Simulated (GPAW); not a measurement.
# Local fields in the sheet polarisability of SnS2, part 2 of 2

What do local fields do to the response of SnS2?

GPAW 26.7.0; PBE and many-body steps on it, plane waves.

So far. Step 3 (RPA response): The static value is 3.08. Step 4 (RPA response, local-field cutoff (15×15×1 mesh, 79 …): The static value is 3.02.

The database entry behind the starting cell differs from later determinations by our own check (c about 0.5 % short), so it need not match the best structure at ambient conditions.

### Step 6. RPA response, scissors (15×15×1 mesh, 79 bands, screening to 50 eV, broadening 0.2 eV)

Level of this step: linear response, RPA, on PBE, plane waves, PAW (GPAW).

The input, run.py:

```python
import json
import numpy as np
from gpaw.mpi import world
from gpaw.response.df import DielectricFunction

df = DielectricFunction('full.gpw',
    ecut=50,
    nbands=79,
    eta=0.2,
    frequencies={'type': 'nonlinear', 'domega0': 0.05, 'omega2': 10.0},
    intraband=False,
    truncation='2D',
    eshift=1.5,
    txt='df.txt')
res = {'optical': {}, 'eels': []}
for d in 'x':
    y0, y = df.get_polarizability(direction=d, xc='RPA', filename=None)
    res['optical'][d] = [y0.real, y0.imag, y.real, y.imag]
res['w'] = df.get_frequencies()
for q_c in []:
    res['eels'].append(df.get_eels_spectrum(q_c=q_c, xc='RPA', filename=None))

if world.rank == 0:
    with open('result.json', 'w') as f:
        json.dump(res, f, default=lambda x: x.tolist())
```

Launch:

```console
$ mpirun -n 4 gpaw python run.py
```

Numbers of over 12 decimals in the logs are rounded to 6 here.

What it wrote:

```text
Using integrator: PointIntegrator
NonLinearFrequencyDescriptor(from 0.000 to 54.704 eV, 336 points)
Nonperiodic BCs:  [False False  True]
Using integrator: PointIntegrator
NonLinearFrequencyDescriptor(from 0.000 to 54.704 eV, 336 points)
Nonperiodic BCs:  [False False  True]

Calculating chi0 body with:
    Ground state adapter containing:
    Number of spins: 1
    Number of kpoints: 225
    Number of irreducible kpoints: 27
    Number of completely occupied states: 13
    Number of partially occupied states: 13
    Occupied states memory: 4.498901 M / cpu

[...]
Ground state adapter containing:
    Number of spins: 1
    Number of kpoints: 225
    Number of irreducible kpoints: 27
    Number of completely occupied states: 13
    Number of partially occupied states: 13
    Occupied states memory: 4.498901 M / cpu

    Linear response parametrization:
    Number of frequency points: 336
    Planewave cutoff: 50.0
    Number of bands: 79
    Number of planewaves: 125
    Broadening (eta): 0.2
Integrating chi0 head and wings.

Symmetries of q_c:
    Direct symmetries (Uq -> q): 12
    Indirect symmetries (TUq -> q): 0
In total 12 allowed symmetries.

  [... matrices ...]
27 groups of equivalent kpoints. 88.0% reduction.

Integral kind: spectral function wings
```

It took 9.7 s on 4 MPI ranks of Arm Neoverse V2, shared host; peak memory 1.8 GiB; 38 s of CPU time.

Numbers from this step:

- static polarisability of the sheet (Å): 2.417
- the same without local fields: 2.749

The static value is 2.42.

The Im polarisability of the sheet has structure finer than the step of the table below, so its rows give means over 1 eV, whole bins alone (the curve runs from 0 to 39.8 eV). Peaks (eV: height): xx, no local fields 5.8: 6.76, 6.8: 6.87; xx, local fields 5.8: 5.60, 6.8: 5.98.

RPA, broadening 0.2 eV. Table of Im polarisability of the sheet by photon energy; means over each step:

| photon energy (eV) | xx, no local fields (Å) | xx, local fields (Å) |
| --- | --- | --- |
| 1 | 0.0277 | 0.0238 |
| 2 | 0.0689 | 0.0591 |
| 3 | 0.190 | 0.167 |
| 4 | 0.883 | 0.786 |
| 5 | 3.05 | 2.50 |
| 6 | 5.93 | 4.98 |
| 7 | 5.88 | 5.01 |
| 8 | 4.43 | 3.65 |
| 9 | 2.58 | 2.77 |
| 10 | 1.94 | 1.59 |
| 11 | 1.81 | 1.53 |
| 12 | 1.09 | 1.10 |
| 13 | 0.748 | 0.734 |
| 14 | 0.614 | 0.581 |
| 15 | 0.481 | 0.478 |
| 16 | 0.338 | 0.424 |
| 17 | 0.253 | 0.350 |
| 18 | 0.187 | 0.273 |
| 19 | 0.153 | 0.203 |
| 20 | 0.117 | 0.190 |
| 21 | 0.0990 | 0.177 |
| 22 | 0.0813 | 0.171 |
| 23 | 0.0576 | 0.153 |
| 24 | 0.0456 | 0.114 |
| 25 | 0.0463 | 0.110 |
| 26 | 0.0359 | 0.0913 |
| 27 | 0.0592 | 0.100 |
| 28 | 0.116 | 0.129 |
| 29 | 0.115 | 0.147 |
| 30 | 0.0438 | 0.0829 |
| 31 | 0.0316 | 0.0666 |
| 32 | 0.0332 | 0.0688 |
| 33 | 0.0333 | 0.0664 |
| 34 | 0.0332 | 0.0546 |
| 35 | 0.0353 | 0.0449 |
| 36 | 0.0285 | 0.0309 |
| 37 | 0.0258 | 0.0248 |
| 38 | 0.0250 | 0.0231 |
| 39 | 0.0259 | 0.0243 |

### Step 7. RPA response, q off the mesh (15×15×1 mesh, 79 bands, screening to 30 eV, broadening 0.2 eV)

Changes to run.py since step 6:

```diff
@@ -6,3 +6,3 @@
 df = DielectricFunction('full.gpw',
-    ecut=50,
+    ecut=30,
     nbands=79,
@@ -12,3 +12,2 @@
     truncation='2D',
-    eshift=1.5,
     txt='df.txt')
@@ -19,3 +18,3 @@
 res['w'] = df.get_frequencies()
-for q_c in []:
+for q_c in [[0.137, 0, 0]]:
     res['eels'].append(df.get_eels_spectrum(q_c=q_c, xc='RPA', filename=None))
```

Launch:

```console
$ mpirun -n 4 gpaw python run.py
```

What it wrote:

```text
Using integrator: PointIntegrator
NonLinearFrequencyDescriptor(from 0.000 to 54.704 eV, 336 points)
Nonperiodic BCs:  [False False  True]
Using integrator: PointIntegrator
NonLinearFrequencyDescriptor(from 0.000 to 54.704 eV, 336 points)
Nonperiodic BCs:  [False False  True]

Calculating chi0 body with:
    Ground state adapter containing:
    Number of spins: 1
    Number of kpoints: 225
    Number of irreducible kpoints: 27
    Number of completely occupied states: 13
    Number of partially occupied states: 13
    Occupied states memory: 4.498901 M / cpu

[...]
Planewave cutoff: 30.0
    Number of bands: 79
    Number of planewaves: 65
    Broadening (eta): 0.2
    comm.size: 4
    kncomm.size: 4
    blockcomm.size: 1

    Memory estimate of potentially large arrays:
        chi0_wGG: 21.661376953125 M / cpu
Integrating chi0 body.

Symmetries of q_c:
    Direct symmetries (Uq -> q): 2
    Indirect symmetries (TUq -> q): 0
In total 2 allowed symmetries.

  [... matrices ...]
120 groups of equivalent kpoints. 46.666667% reduction.

Integral kind: spectral function

--- the script ended with ---
ValueError: Requested k-point is not on the grid. Please check that your q-points of interest are commensurate with the k-point grid.
```

It took 19 s on 4 MPI ranks; peak memory 1.3 GiB.

The run stopped with an error after 19 s.

The program's words: ValueError: Requested k-point is not on the grid. Please check that your q-points of interest are commensurate with the k-point grid.

The fault put into this input: q off the mesh.

### Step 8. The runs together

Times are wall times on 4 MPI ranks of Arm Neoverse V2, shared host, good to a factor of about two.

The polarisability of a sheet is α = (ε − 1) L / 4π, with L the height of the cell, and does not depend on L.

| run | static polarisability (Å) | without local fields | time |
| --- | --- | --- | --- |
| RPA response | 3.08 | 3.55 | 69 s |
| RPA response, local-field cutoff (15×15×1 mesh, 79 bands, screening to 100 eV, broadening 0.2 eV) | 3.02 | 3.55 | 46 s |
| RPA response, fewer bands (15×15×1 mesh, 18 bands, screening to 50 eV, broadening 0.2 eV) | 2.90 | 3.25 | 4.5 s |
| RPA response, scissors (15×15×1 mesh, 79 bands, screening to 50 eV, broadening 0.2 eV) | 2.42 | 2.75 | 9.7 s |

### Step 9. Results

| Item | Value |
| --- | --- |
| RPA response | static polarisability (Å) 3.08 |
| RPA response, local-field cutoff (15×15×1 mesh, 79 bands, screening to 100 eV, broadening 0.2 eV) | static polarisability (Å) 3.02 |
| RPA response, fewer bands (15×15×1 mesh, 18 bands, screening to 50 eV, broadening 0.2 eV) | static polarisability (Å) 2.90 |
| RPA response, scissors (15×15×1 mesh, 79 bands, screening to 50 eV, broadening 0.2 eV) | static polarisability (Å) 2.42 |

What this shows: In the optical limit the electronic static polarisability (Å) is 3.08, against 3.55 without local fields. RPA response, local-field cutoff (15×15×1 mesh, 79 bands, screening to 100 eV, broadening 0.2 eV): static polarisability (Å) = 3.02. RPA response, fewer bands (15×15×1 mesh, 18 bands, screening to 50 eV, broadening 0.2 eV): static polarisability (Å) = 2.90. RPA response, scissors (15×15×1 mesh, 79 bands, screening to 50 eV, broadening 0.2 eV): static polarisability (Å) = 2.42. ε(0) converges slowly with a Γ-centred mesh, and this one is not shown settled. Unless a shift is named, the levels are those of the density functional, and only a kernel with a long-range part can bind an exciton.

[Paths, hosts, dates, memory and timing lines, banners, echoed tables and standing remarks are left out of the program output.]

[Logs are printed without paths, hosts, clocks, repeated set-up lines and the standing remarks that a program may print on its own settings, such as how far it seeks lower states.]

[Runs of the session that timed out or met a known fault of the program may be left out.]

[Hosts, paths, dates, database ids (printed as entryN), source tags and the programs' standing remarks are cut or masked in the printed files.]
